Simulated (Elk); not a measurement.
# Cost against accuracy in the optics of CaF2 (Fluorite)

Settings are changed, step by step, from a base run on CaF2 (Fluorite).

Program: Elk 11.2.3 (patched build). Level of theory: DFT, PBE, all-electron APW+lo, Dirac cores, scalar-relativistic bands, independent-particle optical response without local fields. Results are calculated unless marked as measured.

Report form: the programs' logs are mostly left out.

## (1) The starting structure

Symmetry: Fm-3m, No. 225, cubic system. The conventional cell has a = 5.462 Å, b = 5.462 Å, c = 5.462 Å, α = 90.00°, β = 90.00°, γ = 90.00°. Ca has 8 F at 2.37 Å nearest. Nearest to F lie 4 Ca at 2.37 Å. Farther neighbours and most contacts between anions are not listed.

## (2) Ground state

First the ground state: is it a metal or has it a gap?

This step: DFT, PBE, all-electron APW+lo, Dirac cores, scalar-relativistic bands, ground state (Elk 11.2.3 (patched build)).

elk.in reads:

```
tasks
  0
  120

xctype
  20

nempty
  14

lorbcnd
  .true.

rgkmax
  7.0

swidth
  0.0018375

maxscl
  100

epsengy
  1e-05

sppath
  './'

avec
  0.000000000000 5.160842046353 5.160842046353
  5.160842046353 0.000000000000 5.160842046353
  5.160842046353 5.160842046353 0.000000000000

atoms
  2
  'Ca.in'
  1
  0.000000000000 0.000000000000 0.000000000000   0.000 0.000 0.000
  'F.in'
  2
  0.750000000000 0.750000000000 0.750000000000   0.000 0.000 0.000
  0.250000000000 0.250000000000 0.250000000000   0.000 0.000 0.000

ngridk
  10 10 10
```

The run is started by

```bash
OMP_NUM_THREADS=4 elk
```

Elapsed: 12 s, on 4 threads of Arm Neoverse V1, shared host; peak memory 0.11 GiB; 39 s of CPU time.

Read-outs, printed or worked out from the files:

- total energy: -880.4 Ha
- Fermi energy: 0.4919 eV
- DOS at the Fermi level: 2.00e-9 states/eV/cell
- gap on the k-mesh: 7.340 eV
- direct gap on the mesh: 7.594 eV

There is a gap, 7.34 eV on this mesh (points off the mesh can give less), so no carriers' term is needed.

## (3) Independent particles

The spectrum is a sum over vertical transitions between filled and empty bands at the fixed density, so many empty bands are needed.

This step: DFT, PBE, all-electron APW+lo, Dirac cores, scalar-relativistic bands, independent-particle optical response without local fields (Elk 11.2.3 (patched build)).

Changes to elk.in since step 2:

```diff
@@ -1,4 +1,6 @@
 tasks
-  0
-  120
+  121
+
+optcomp
+  1 1
 
@@ -17,9 +19,7 @@
 swidth
-  0.0018375
+  0.0055124
 
-maxscl
-  100
-
-epsengy
-  1e-05
+wplot
+  400 100 0
+  0.0 0.80849
```

The run is started by

```bash
OMP_NUM_THREADS=4 elk
```

Wall time 2.6 s (4 threads); peak memory 0.04 GiB; 10 s of CPU time.

Numbers from this step:

```
electronic dielectric constant ε∞, mean over x, y and z (by symmetry where fewer were run) : 2.238
main peak of Im epsilon, first axis                                                        : 10.66 eV
centre of weight of the strongest loss peak in the window                                  : 13.81 eV
```

Values under the direct gap are tails of Lorentzian lines. The Im ε, E ∥ x by photon energy; read off at these points:

photon energy (eV), Im ε, E ∥ x and a bar:
```
      0.0       0.00 
      1.0       0.00 
      2.0       0.00 
      3.0       0.01 
      4.0       0.01 
      5.0       0.02 
      6.0       0.03 
      7.0       0.06 
      8.0       0.40 ###
      9.0       0.71 #####
     10.0       2.72 #################
     10.7       4.67 ##############################
     11.0       4.19 ###########################
     12.0       2.27 ###############
     13.0       1.52 ##########
     14.0       0.46 ###
     15.0       0.44 ###
     16.0       0.65 ####
     17.0       0.71 #####
     18.0       0.67 ####
     19.0       0.63 ####
     20.0       0.50 ###
     21.0       0.53 ###
```

The Im ε, E ∥ x has its highest peak at 10.7 eV. 

## (4) RPA with local fields

The induced potential is part of this response.

This step: DFT, PBE, all-electron APW+lo, Dirac cores, scalar-relativistic bands, RPA, optical limit (Elk 11.2.3 (patched build)).

Changes to elk.in since step 3:

```diff
@@ -1,3 +1,9 @@
 tasks
-  121
+  320
+
+fxctype
+  1
+
+gmaxrf
+  2.2
```

The run is started by

```bash
OMP_NUM_THREADS=4 elk
```

Run time: 7.1 min. Hardware: 4 threads; peak memory 0.12 GiB; 27 min of CPU time.

This step gave:

* electronic dielectric constant ε∞, mean over x, y and z (by symmetry where fewer were run): 2.115
* main peak of Im epsilon, first axis: 10.68 eV
* centre of weight of the strongest loss peak in the window: 13.88 eV

The runs together. Table of Im ε by photon energy; read off at these points:

| photon energy (eV) | base run | RPA with local fields |
| --- | --- | --- |
| 0.0 | 0 | - |
| 1.0 | 0.00214 | 0.00196 |
| 2.0 | 0.00451 | 0.00412 |
| 3.0 | 0.00738 | 0.00675 |
| 4.0 | 0.0113 | 0.0103 |
| 5.0 | 0.0172 | 0.0157 |
| 6.0 | 0.0277 | 0.0254 |
| 7.0 | 0.0553 | 0.0511 |
| 8.0 | 0.397 | 0.377 |
| 9.0 | 0.713 | 0.658 |
| 10.0 | 2.72 | 2.26 |
| 10.7 | 4.67 | 4.35 |
| 11.0 | 4.19 | 4.05 |
| 12.0 | 2.27 | 2.14 |
| 13.0 | 1.52 | 1.52 |
| 14.0 | 0.461 | 0.467 |
| 15.0 | 0.443 | 0.446 |
| 16.0 | 0.647 | 0.617 |
| 17.0 | 0.712 | 0.664 |
| 18.0 | 0.667 | 0.615 |
| 19.0 | 0.628 | 0.524 |
| 20.0 | 0.496 | 0.448 |
| 21.0 | 0.526 | 0.437 |

ε∞ goes from 2.24 to 2.11, the main peak stays at 10.7 eV and the centre of weight of the strongest loss peak goes from 13.8 to 13.9 eV, at 30 times the base run's time with the bands' step included (this step alone took 7.1 min, against 2.6 s).

## (5) ALDA kernel

ALDA on top of RPA lets exchange and correlation respond too.

This step: DFT, PBE, all-electron APW+lo, Dirac cores, scalar-relativistic bands, linear-response TDDFT with the ALDA kernel, optical limit (Elk 11.2.3 (patched build)).

Changes to elk.in since step 4:

```diff
@@ -4,3 +4,3 @@
 fxctype
-  1
+  3
```

The run is started by

```bash
OMP_NUM_THREADS=4 elk
```

Elapsed: 7.4 min, on 4 threads; peak memory 0.12 GiB; 28 min of CPU time.

This step gave:

- electronic dielectric constant ε∞, mean over x, y and z (by symmetry where fewer were run): 2.187
- main peak of Im epsilon, first axis: 10.66 eV
- centre of weight of the strongest loss peak in the window: 13.85 eV

The runs together. The Im ε by photon energy; read off at these points:

| photon energy (eV) | RPA with local fields | ALDA kernel |
| --- | --- | --- |
| 1.0 | 0.00196 | 0.00213 |
| 2.0 | 0.00412 | 0.00448 |
| 3.0 | 0.00675 | 0.00736 |
| 4.0 | 0.0103 | 0.0113 |
| 5.0 | 0.0157 | 0.0172 |
| 6.0 | 0.0254 | 0.0280 |
| 7.0 | 0.0511 | 0.0569 |
| 8.0 | 0.377 | 0.425 |
| 9.0 | 0.658 | 0.771 |
| 10.0 | 2.26 | 2.64 |
| 10.7 | 4.35 | 4.80 |
| 11.0 | 4.05 | 4.29 |
| 12.0 | 2.14 | 2.25 |
| 13.0 | 1.52 | 1.46 |
| 14.0 | 0.467 | 0.445 |
| 15.0 | 0.446 | 0.451 |
| 16.0 | 0.617 | 0.642 |
| 17.0 | 0.664 | 0.694 |
| 18.0 | 0.615 | 0.646 |
| 19.0 | 0.524 | 0.578 |
| 20.0 | 0.448 | 0.465 |
| 21.0 | 0.437 | 0.473 |

Against “RPA with local fields”: ε∞ goes from 2.11 to 2.19, the main peak stays at 10.7 eV and the centre of weight of the strongest loss peak goes from 13.9 to 13.8 eV, at about the same cost with the bands' step included (this step alone took 7.4 min, against 7.1 min).

## (6) The ladder

Times include the step that made the bands; memory is that of the last step alone.

Times are for 4 threads of Arm Neoverse V1, shared host. The runs compared:

| no. | run | electronic dielectric constant ε∞, mean over x, y and z (by symmetry where fewer were run) | centre of weight of the strongest loss peak in the window (eV) | main peak of Im epsilon, first axis (eV) | time | memory (GiB) |
| --- | --- | --- | --- | --- | --- | --- |
| 1 | independent particles | 2.238 | 13.81 | 10.66 | 14 s | 0.04 |
| 2 | RPA with local fields | 2.115 | 13.88 | 10.68 | 7.3 min | 0.12 |
| 3 | ALDA kernel | 2.187 | 13.85 | 10.66 | 7.6 min | 0.12 |

## (7) What came out

* electronic dielectric constant ε∞, mean over x, y and z (by symmetry where fewer were run) (independent particles): 2.24
* main peak of Im epsilon, first axis: 10.7 eV
* centre of weight of the strongest loss peak in the window, first axis: 13.8 eV

ε∞ moves most in “RPA with local fields” (-5 %) and “ALDA kernel, local fields included” (-2 %). On the mesh the gap is 7.34 eV and the least direct gap 7.59 eV, so on this mesh the band edges lie at different points. Across the runs of step 6 the electronic dielectric constant ε∞, mean over x, y and z (by symmetry where fewer were run) runs from 2.11 (RPA with local fields) to 2.24 (independent particles), while the wall time spans a factor of 32. In the base spectrum excitons and phonon-assisted transitions are missing, and so are local fields; PBE gaps are as a rule too small, which pulls the onset down and ε∞ up. The sum runs over mesh points, so small or evenly spaced maxima can still be ripples of the mesh.

[Machine, clock and banner lines and Python warnings are left out of the logs.]

[Logs are printed without paths, hosts, clocks, repeated set-up lines and the standing remarks that a program may print on its own settings, such as how far it seeks lower states.]

[Hosts, paths, dates, database ids (printed as entryN), source tags and the programs' standing remarks are cut or masked in the printed files.]
